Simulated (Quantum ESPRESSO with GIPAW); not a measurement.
# Ta2O5: NMR parameters from first principles

Wanted: NMR shieldings for each site of Ta2O5.

Method: DFT, PBEsol, plane-wave PAW (pslibrary 1.0.0 recipes), scalar-relativistic, GIPAW; a patched development version of the program, in Quantum ESPRESSO with GIPAW 8.0dev (patched build).

## 1. Set-up

Symmetry: Pbam, No. 55, orthorhombic system. The conventional cell has a = 5.998 Å, b = 10.407 Å, c = 3.682 Å, α = 90.00°, β = 90.00°, γ = 90.00°. Nearest to Ta lie 5 O at 1.81 to 2.03 Å. Nearest to O lie 2 Ta at 1.90 Å. O has 2 Ta at 1.81 to 2.03 Å nearest. O has 2 Ta at 1.92 Å nearest. Farther neighbours and most contacts between anions are not listed.

The cell is a computed entry of the Materials Project; it need not be the form that is stable at ambient conditions.

This structure had its atoms relaxed beforehand (DFT, PBEsol, plane-wave PAW (pslibrary 1.0.0 recipes), Quantum ESPRESSO with GIPAW), starting from the database entry, since shieldings follow bond lengths closely.

## 2. The SCF step

The shielding is a linear response of the occupied states, which this run provides. It is converged far beyond what an energy needs, since the response uses the wavefunctions themselves. No empty states are asked for: the response is solved without them. The mesh has a spacing of 0.29 Å⁻¹ at most. The PAW files were made with ld1.x from the pslibrary 1.0.0 recipes, with GIPAW reconstruction switched on.

scf.in reads:

```
&control
  calculation = 'scf'
  prefix = 'x'
  outdir = './tmp/'
  pseudo_dir = './'
/
&system
  ibrav = 0
  nat = 14
  ntyp = 2
  ecutwfc = 55
  ecutrho = 330
  nbnd = 56
/
&electrons
  conv_thr = 1.0d-10
  mixing_beta = 0.7
  electron_maxstep = 100
/
ATOMIC_SPECIES
  Ta 180.948 Ta.pbesol-spn-kjpaw_psl.1.0.0-gipaw.UPF
  O 15.999 O.pbesol-n-kjpaw_psl.1.0.0-gipaw.UPF
CELL_PARAMETERS angstrom
  5.99826500 0.00000000 0.00000000
  0.00000000 10.40700300 0.00000000
  0.00000000 0.00000000 3.68188300
ATOMIC_POSITIONS crystal
  Ta 0.30233171 0.35787636 0.50000000
  Ta 0.69766829 0.64212364 0.50000000
  Ta 0.80233171 0.14212364 0.50000000
  Ta 0.19766829 0.85787636 0.50000000
  O 0.50000000 0.50000000 0.50000000
  O 0.00000000 0.00000000 0.50000000
  O 0.99616379 0.27547322 0.50000000
  O 0.00383621 0.72452678 0.50000000
  O 0.49616379 0.22452678 0.50000000
  O 0.50383621 0.77547322 0.50000000
  O 0.23404940 0.39229546 -0.00000000
  O 0.76595060 0.60770454 -0.00000000
  O 0.73404940 0.10770454 -0.00000000
  O 0.26595060 0.89229546 0.00000000
K_POINTS automatic
  4 3 6 1 1 1
```

Command:

```bash
> mpirun -np 4 pw.x -nk 4 -in scf.in > scf.out
```

Log:

```text
using ibrav=0 with symmetry is DISCOURAGED, use correct ibrav instead

     bravais-lattice index     =            0
     lattice parameter (alat)  =      11.3351  a.u.
     unit-cell volume          =    1551.0218 (a.u.)^3
     number of atoms/cell      =           14
     number of atomic types    =            2
     number of electrons       =       112.00
     number of Kohn-Sham states=           56
     kinetic-energy cutoff     =      55.0000  Ry
     charge density cutoff     =     330.0000  Ry
     scf convergence threshold =      1.0E-10
     mixing beta               =       0.7000
     number of iterations used =            8  plain     mixing
     Exchange-correlation= SLA-PW-PSX-PSC
                           (   1   4  10   8   0   0   0)
[...]
Ta               13.00   180.94800     Ta( 1.00)
     O                 6.00    15.99900     O ( 1.00)

      8 Sym. Ops., with inversion, found ( 4 have fractional translation)
[...]
number of k points=    12
[...]
Dense  grid:   157013 G-vectors     FFT dimensions: (  72, 120,  45)

     Smooth grid:    85445 G-vectors     FFT dimensions: (  54,  96,  36)

     Check: negative core charge=   -0.000002

     Initial potential from superposition of free atoms

     starting charge     111.9969, renormalised to     112.0000
     Starting wfcs are   80 randomized atomic wfcs

     Self-consistent Calculation

     iteration #  1     ecut=    55.00 Ry     beta= 0.70
     Davidson diagonalization with overlap
     ethr =  1.00E-02,  avg # of iterations =  2.0

     total energy              =   -3280.83925143 Ry
     estimated scf accuracy    <       6.23262005 Ry

     iteration #  2     ecut=    55.00 Ry     beta= 0.70
     Davidson diagonalization with overlap
     ethr =  5.56E-03,  avg # of iterations =  7.6

     total energy              =   -3283.35304463 Ry
     estimated scf accuracy    <       9.06665127 Ry

     iteration #  3     ecut=    55.00 Ry     beta= 0.70
     Davidson diagonalization with overlap
     ethr =  5.56E-03,  avg # of iterations =  2.0

     total energy              =   -3282.51032984 Ry
     estimated scf accuracy    <       2.41540488 Ry

[...]
total energy              =   -3284.56879349 Ry
[...]
iteration # 55     ecut=    55.00 Ry     beta= 0.70
     Davidson diagonalization with overlap
     ethr =  4.01E-13,  avg # of iterations =  7.8

     total energy              =   -3284.56879349 Ry
     estimated scf accuracy    <          5.7E-10 Ry

     iteration # 56     ecut=    55.00 Ry     beta= 0.70
     Davidson diagonalization with overlap
     ethr =  4.01E-13,  avg # of iterations =  6.2

     End of self-consistent calculation
     [one-electron energies left out]

!    total energy              =   -3284.56879349 Ry
     total all-electron energy =   -126304.054638 Ry
     estimated scf accuracy    <          6.9E-11 Ry

     The total energy is the sum of the following terms:
     one-electron contribution =    -449.06139277 Ry
     hartree contribution      =     271.17737330 Ry
     xc contribution           =    -235.22060090 Ry
     ewald contribution        =    -456.42343182 Ry
     one-center paw contrib.   =   -2415.04074131 Ry

     convergence has been achieved in  56 iterations
[...]
JOB DONE.
```

Run time: 7.5 min. Hardware: 4 MPI ranks of Arm Neoverse V1, shared host; peak memory 1.3 GiB.

It converged in 56 cycles to an estimated accuracy of 7e-11 Ry, on 12 irreducible k-points.

## 3. GIPAW: job nmr

A uniform field breaks periodicity, so gipaw.x applies it as a wave of small q and takes the limit. It solves for the first-order states, builds the induced current and gets the field at each nucleus by Biot–Savart; the PAW spheres add what the smooth waves miss near the nuclei. pawproj makes the reconstruction use the PAW data sets' own projectors.

nmr.in reads:

```
&inputgipaw
  job = 'nmr'
  prefix = 'x'
  tmp_dir = './tmp/'
  restart_mode = 'from_scratch'
  verbosity = 'low'
  q_gipaw = 0.01
  spline_ps = .true.
  conv_threshold = 1.0d-11
  use_nmr_macroscopic_shape = .false.
  pawproj(1) = .true.
  pawproj(2) = .true.
/
```

Command:

```bash
> mpirun -np 4 gipaw.x -in nmr.in > nmr.out
```

Log:

```text
[banner, memory and clock lines left out]
[a note of our patched build left out]

     Parallelizing q-star over 1 images

     IMPORTANT: XC functional enforced from input :
     Exchange-correlation= PBESOL
                           (   1   4  10   8   0   0   0)
     Any further DFT definition will be discarded
     Please, verify this is what you really want

     Check: negative core charge=   -0.000002
[...]
alpha_pv=    134.8676 eV

     spline_ps is .false., expect some extrapolation errors

     q-space interpolation up to    66.00 Rydberg

     GIPAW job: nmr
     NMR macroscopic correction: no
[...]
Computing the magnetic susceptibility     isolve=0    ethr=  0.1000E-10
     Starting from scratch
     k-point #    1 of    12      pool #  1    cpu time:       1.9
[...]
End of magnetic susceptibility calculation

     f-sum rule (1st term):
          -118.1927          0.0000          0.0000
             0.0000       -118.1913          0.0000
             0.0000          0.0000       -118.1671

     f-sum rule (2nd term):
            -3.0858          0.0000          0.0000
             0.0000         -3.0885          0.0000
             0.0000          0.0000         -3.1350

     f-sum rule (should be  -121.2750):
          -121.2785          0.0000          0.0000
             0.0000       -121.2798          0.0000
             0.0000          0.0000       -121.3021

[... susceptibilities left out ...]
     Contributions to the NMR chemical shifts: -------------------------------

     Macroscopic shape contribution in ppm:                    0.00
             0.0000          0.0000          0.0000
             0.0000          0.0000          0.0000
             0.0000          0.0000          0.0000

     Core contribution in ppm:

     Atom  1  Ta  pos: (  0.302332  0.620916  0.306912)  core sigma:        9173.71
     Atom  2  Ta  pos: (  0.697668  1.114086  0.306912)  core sigma:        9173.71
     Atom  3  Ta  pos: (  0.802332  0.246585  0.306912)  core sigma:        9173.71
     Atom  4  Ta  pos: (  0.197668  1.488417  0.306912)  core sigma:        9173.71
     Atom  5  O   pos: (  0.500000  0.867501  0.306912)  core sigma:         270.50
     Atom  6  O   pos: (  0.000000  0.000000  0.306912)  core sigma:         270.50
     Atom  7  O   pos: (  0.996164  0.477947  0.306912)  core sigma:         270.50
     Atom  8  O   pos: (  0.003836  1.257056  0.306912)  core sigma:         270.50
     Atom  9  O   pos: (  0.496164  0.389554  0.306912)  core sigma:         270.50
     Atom 10  O   pos: (  0.503836  1.345448  0.306912)  core sigma:         270.50
     Atom 11  O   pos: (  0.234049  0.680633  0.000000)  core sigma:         270.50
     Atom 12  O   pos: (  0.765951  1.054369  0.000000)  core sigma:         270.50
     Atom 13  O   pos: (  0.734049  0.186868  0.000000)  core sigma:         270.50
     Atom 14  O   pos: (  0.265951  1.548135  0.000000)  core sigma:         270.50

     Bare contribution in ppm:

     Atom  1  Ta  pos: (  0.302332  0.620916  0.306912)  bare sigma:          -7.29
[...]
Atom  2  Ta  pos: (  0.697668  1.114086  0.306912)  bare sigma:          -7.29
[...]
Atom  3  Ta  pos: (  0.802332  0.246585  0.306912)  bare sigma:          -7.29
[...]
Atom  4  Ta  pos: (  0.197668  1.488417  0.306912)  bare sigma:          -7.29
[...]
Atom  5  O   pos: (  0.500000  0.867501  0.306912)  bare sigma:         -56.05
[...]
Atom  6  O   pos: (  0.000000  0.000000  0.306912)  bare sigma:         -56.05
[...]
Atom  7  O   pos: (  0.996164  0.477947  0.306912)  bare sigma:         -47.03
[...]
Atom  8  O   pos: (  0.003836  1.257056  0.306912)  bare sigma:         -47.03
[...]
Atom  9  O   pos: (  0.496164  0.389554  0.306912)  bare sigma:         -47.03
[...]
Atom 10  O   pos: (  0.503836  1.345448  0.306912)  bare sigma:         -47.03
[...]
Atom 11  O   pos: (  0.234049  0.680633  0.000000)  bare sigma:         -55.02
[...]
Atom 12  O   pos: (  0.765951  1.054369  0.000000)  bare sigma:         -55.02
[...]
Atom 13  O   pos: (  0.734049  0.186868  0.000000)  bare sigma:         -55.02
[...]
Atom 14  O   pos: (  0.265951  1.548135  0.000000)  bare sigma:         -55.02
[...]
Diamagnetic contribution in ppm:

     Atom  1  Ta  pos: (  0.302332  0.620916  0.306912)  dia sigma:         -73.56
[...]
Atom  2  Ta  pos: (  0.697668  1.114086  0.306912)  dia sigma:         -73.56
[...]
Atom  3  Ta  pos: (  0.802332  0.246585  0.306912)  dia sigma:         -73.56
[...]
Atom  4  Ta  pos: (  0.197668  1.488417  0.306912)  dia sigma:         -73.56
[...]
Atom  5  O   pos: (  0.500000  0.867501  0.306912)  dia sigma:          17.76
[...]
Atom  6  O   pos: (  0.000000  0.000000  0.306912)  dia sigma:          17.76
[...]
Atom  7  O   pos: (  0.996164  0.477947  0.306912)  dia sigma:          17.63
[...]
Atom  9  O   pos: (  0.496164  0.389554  0.306912)  para sigma:        -182.80
[...]
Atom 10  O   pos: (  0.503836  1.345448  0.306912)  para sigma:        -182.80
[...]
Atom 11  O   pos: (  0.234049  0.680633  0.000000)  para sigma:        -198.30
[...]
Atom 12  O   pos: (  0.765951  1.054369  0.000000)  para sigma:        -198.30
[...]
Atom 13  O   pos: (  0.734049  0.186868  0.000000)  para sigma:        -198.30
[...]
Atom 14  O   pos: (  0.265951  1.548135  0.000000)  para sigma:        -198.30
[...]
Paramagnetic US occ-occ contribution in ppm:

     Atom  1  Ta  pos: (  0.302332  0.620916  0.306912)  para_oo sigma:         -52.64
[...]
Atom  2  Ta  pos: (  0.697668  1.114086  0.306912)  para_oo sigma:         -52.64
[...]
Atom  3  Ta  pos: (  0.802332  0.246585  0.306912)  para_oo sigma:         -52.64
[...]
Atom  4  Ta  pos: (  0.197668  1.488417  0.306912)  para_oo sigma:         -52.64
[...]
Atom  5  O   pos: (  0.500000  0.867501  0.306912)  para_oo sigma:           0.73
[...]
Atom  6  O   pos: (  0.000000  0.000000  0.306912)  para_oo sigma:           0.73
[...]
Atom  7  O   pos: (  0.996164  0.477947  0.306912)  para_oo sigma:           0.43
[...]
Atom  8  O   pos: (  0.003836  1.257056  0.306912)  para_oo sigma:           0.43
[...]
Atom  9  O   pos: (  0.496164  0.389554  0.306912)  para_oo sigma:           0.43
[...]
Atom 10  O   pos: (  0.503836  1.345448  0.306912)  para_oo sigma:           0.43
[...]
Atom 11  O   pos: (  0.234049  0.680633  0.000000)  para_oo sigma:           0.75
[...]
Atom 12  O   pos: (  0.765951  1.054369  0.000000)  para_oo sigma:           0.75
[...]
Atom 13  O   pos: (  0.734049  0.186868  0.000000)  para_oo sigma:           0.75
[...]
Atom 14  O   pos: (  0.265951  1.548135  0.000000)  para_oo sigma:           0.75
[...]
Paramagnetic US L_R Q_R contribution in ppm:

     Atom  1  Ta  pos: (  0.302332  0.620916  0.306912)  para_lq sigma:        2197.14
[...]
Atom  2  Ta  pos: (  0.697668  1.114086  0.306912)  para_lq sigma:        2197.14
[...]
Atom  3  Ta  pos: (  0.802332  0.246585  0.306912)  para_lq sigma:        2197.14
[...]
Atom  4  Ta  pos: (  0.197668  1.488417  0.306912)  para_lq sigma:        2197.14
[...]
Atom  5  O   pos: (  0.500000  0.867501  0.306912)  para_lq sigma:        -209.73
[...]
Atom  6  O   pos: (  0.000000  0.000000  0.306912)  para_lq sigma:        -209.73
[...]
Atom  7  O   pos: (  0.996164  0.477947  0.306912)  para_lq sigma:        -210.91
[...]
Atom  8  O   pos: (  0.003836  1.257056  0.306912)  para_lq sigma:        -210.91
[...]
Atom  9  O   pos: (  0.496164  0.389554  0.306912)  para_lq sigma:        -210.91
[...]
Atom 10  O   pos: (  0.503836  1.345448  0.306912)  para_lq sigma:        -210.91
[...]
Atom 11  O   pos: (  0.234049  0.680633  0.000000)  para_lq sigma:        -211.57
[...]
Atom 12  O   pos: (  0.765951  1.054369  0.000000)  para_lq sigma:        -211.57
[...]
Atom 13  O   pos: (  0.734049  0.186868  0.000000)  para_lq sigma:        -211.57
[...]
Atom 14  O   pos: (  0.265951  1.548135  0.000000)  para_lq sigma:        -211.57
[...]
Total NMR chemical shifts in ppm: ---------------------------------------
     (adopting the Simpson convention for anisotropy and asymmetry)-----------

     Atom  1  Ta  pos: (  0.302332  0.620916  0.306912)  Total sigma:        3207.55
          3096.6565       -629.9298         -0.0000
          -528.5510       3376.8833         -0.0000
            -0.0000         -0.0000       3149.1000

     Ta      1    anisotropy:    937.75    eta:    0.8130
[...]
Atom  2  Ta  pos: (  0.697668  1.114086  0.306912)  Total sigma:        3207.55
[... its tensor is left out ...]
     Atom  3  Ta  pos: (  0.802332  0.246585  0.306912)  Total sigma:        3207.55
[... its tensor is left out ...]
     Atom  4  Ta  pos: (  0.197668  1.488417  0.306912)  Total sigma:        3207.55
[... its tensor is left out ...]
     Atom  5  O   pos: (  0.500000  0.867501  0.306912)  Total sigma:        -179.60
          -161.6909        229.5738         -0.0000
           228.8113        -71.7595         -0.0000
            -0.0000          0.0000       -305.3532

     O       5    anisotropy:    444.66    eta:    0.1516
[...]
Atom  6  O   pos: (  0.000000  0.000000  0.306912)  Total sigma:        -179.60
[... its tensor is left out ...]
     Atom  7  O   pos: (  0.996164  0.477947  0.306912)  Total sigma:        -152.17
           -64.2626        193.7420         -0.0000
           217.7263        -24.3440         -0.0000
            -0.0000         -0.0000       -367.9150

     O       7    anisotropy:    471.86    eta:    0.3717
[...]
Atom  8  O   pos: (  0.003836  1.257056  0.306912)  Total sigma:        -152.17
[... its tensor is left out ...]
     Atom  9  O   pos: (  0.496164  0.389554  0.306912)  Total sigma:        -152.17
[... its tensor is left out ...]
     Atom 10  O   pos: (  0.503836  1.345448  0.306912)  Total sigma:        -152.17
[... its tensor is left out ...]
     Atom 11  O   pos: (  0.234049  0.680633  0.000000)  Total sigma:        -176.00
          -275.4383         32.4803          0.0000
            35.1097       -293.6830          0.0000
            -0.0000         -0.0000         41.1329

     O      11    anisotropy:    325.69    eta:    0.3224
[...]
Atom 12  O   pos: (  0.765951  1.054369  0.000000)  Total sigma:        -176.00
[... its tensor is left out ...]
     Atom 13  O   pos: (  0.734049  0.186868  0.000000)  Total sigma:        -176.00
[... its tensor is left out ...]
     Atom 14  O   pos: (  0.265951  1.548135  0.000000)  Total sigma:        -176.00
[... its tensor is left out ...]
```

Run time: 41 min. Hardware: 4 MPI ranks; peak memory 0.7 GiB.

The f-sum rule is met to 0.027 of 121.3 (0.02 %). Converged shieldings require that this miss be small, but a small miss does not prove them.

From the symmetric part of each tensor, with principal values σ11 ≤ σ22 ≤ σ33: σ_iso is their mean, the span is σ33 − σ11 and the skew 3(σ_iso − σ22)/span. (gipaw.x prints an anisotropy in another convention.)

| site | atom no. | atoms in cell | σ_iso (ppm) | span (ppm) | skew |
| --- | --- | --- | --- | --- | --- |
| Ta | 1 | 4 | 3208 | 1192 | 0.15 |
| O(1) | 5 | 2 | -179.6 | 467.1 | 0.81 |
| O(2) | 7 | 4 | -152.2 | 530.3 | 0.56 |
| O(3) | 11 | 4 | -176.0 | 360.7 | 0.61 |

The macroscopic shape term is switched off. For a spherical sample the valence susceptibility of this run would add about 3 ppm to every site, a rough estimate, since the susceptibility converges slowly and lacks part of the PAW terms. Differences within the crystal don't depend on it, but shieldings of different compounds can't be compared to better than a few ppm without it.

In this run the largest span among the lighter atoms is that of O(2) (site symmetry m), with principal values -367.9, -251.0 and 162.4 ppm.

17O and 181Ta also have a quadrupolar coupling here. It is not given: on PAW files the efg job of this gipaw.x leaves out the augmentation charge of neighbouring atoms and can miss by tens of per cent.

## 4. Sites, surroundings and shifts

Covalently bonded atoms count as neighbours within 1.18 times the sum of their radii. Otherwise a cation's neighbours lie within 1.2 times its shortest bond (1.3 for large cations, each anion's radius taken off where they differ), and an anion's are the cations that count it.

| site | atom no. | atoms in cell | surroundings | bonds (Å) | σ_iso (ppm) |
| --- | --- | --- | --- | --- | --- |
| Ta | 1 | 4 | TaO5 | 1.81 to 2.03 | 3208 |
| O(1) | 5 | 2 | bound to Ta2 | 1.896 | -179.6 |
| O(2) | 7 | 4 | bound to Ta2 | 1.81 to 2.03 | -152.2 |
| O(3) | 11 | 4 | bound to Ta2 | 1.920 | -176.0 |

The 3 O sites spread over 27.4 ppm in shielding, from O(1) (least shielded) to O(2).

## 5. What the settings change

Each row names what was changed: another functional shows how far the paramagnetic term hangs on the exchange-correlation form.

Changes of σ_iso (ppm) against the run above (PBEsol, cutoffs 55 and 330 Ry, mesh 4×3×6, 3.2 h). Times are CPU times of pw.x and gipaw.x together, on 4 MPI ranks of Arm Neoverse V1, shared host; on a shared host they are rough.

| run | CPU time | f-sum miss | Ta | O(1) | O(2) | O(3) |
| --- | --- | --- | --- | --- | --- | --- |
| PBE | 3.1 h | 0.025 | +60.1 | +6.9 | +6.0 | +6.7 |

## 6. Results

```
17O shielding without shape term   : -179.6, -176.0, -152.2 ppm
181Ta shielding without shape term : 3208 ppm
```

**Reading.** 17O has 3 sites, in the ratio 1:2:2: O(1) (bound to Ta2) at a shielding of -179.6, O(3) (bound to Ta2) at a shielding of -176.0 and O(2) (bound to Ta2) at a shielding of -152.2 ppm, shape term left out. A shift needs a reference, δ = σ_ref − σ, fixed on measured compounds; for 17O of this kind at this level too few were at hand, or they scattered too widely about a line, so none is given. A finer mesh and a higher cutoff were not carried through on these files. The largest change with the functional is 60.1 ppm in absolute shielding; part of that drops out once each functional has its own reference line. Spin-orbit coupling is missing, which matters for Ta and for the light atoms bound to such centres. The scalar-relativistic files are used with non-relativistic response operators, which weighs most on the heavy atoms' own shieldings. This build of gipaw.x prints that it is not audited and that its numbers are no references by themselves. It also reports spline_ps as false although the input sets it; why was not traced. pw.x warned of eigenvalues not converged in some cycles of 1 ground-state run, which then met the threshold.

[Banner, clock, file and message-heading lines were taken out of the pw.x and gipaw.x logs.]

[Logs are printed without paths, hosts, clocks, repeated set-up lines and the standing remarks that a program may print on its own settings, such as how far it seeks lower states.]

[Hosts, paths, dates, database ids (printed as entryN), source tags and the programs' standing remarks are cut or masked in the printed files.]

[Where no reference line passes its bar on scatter, no shift is given, so a measured shift of this compound may stand uncompared.]
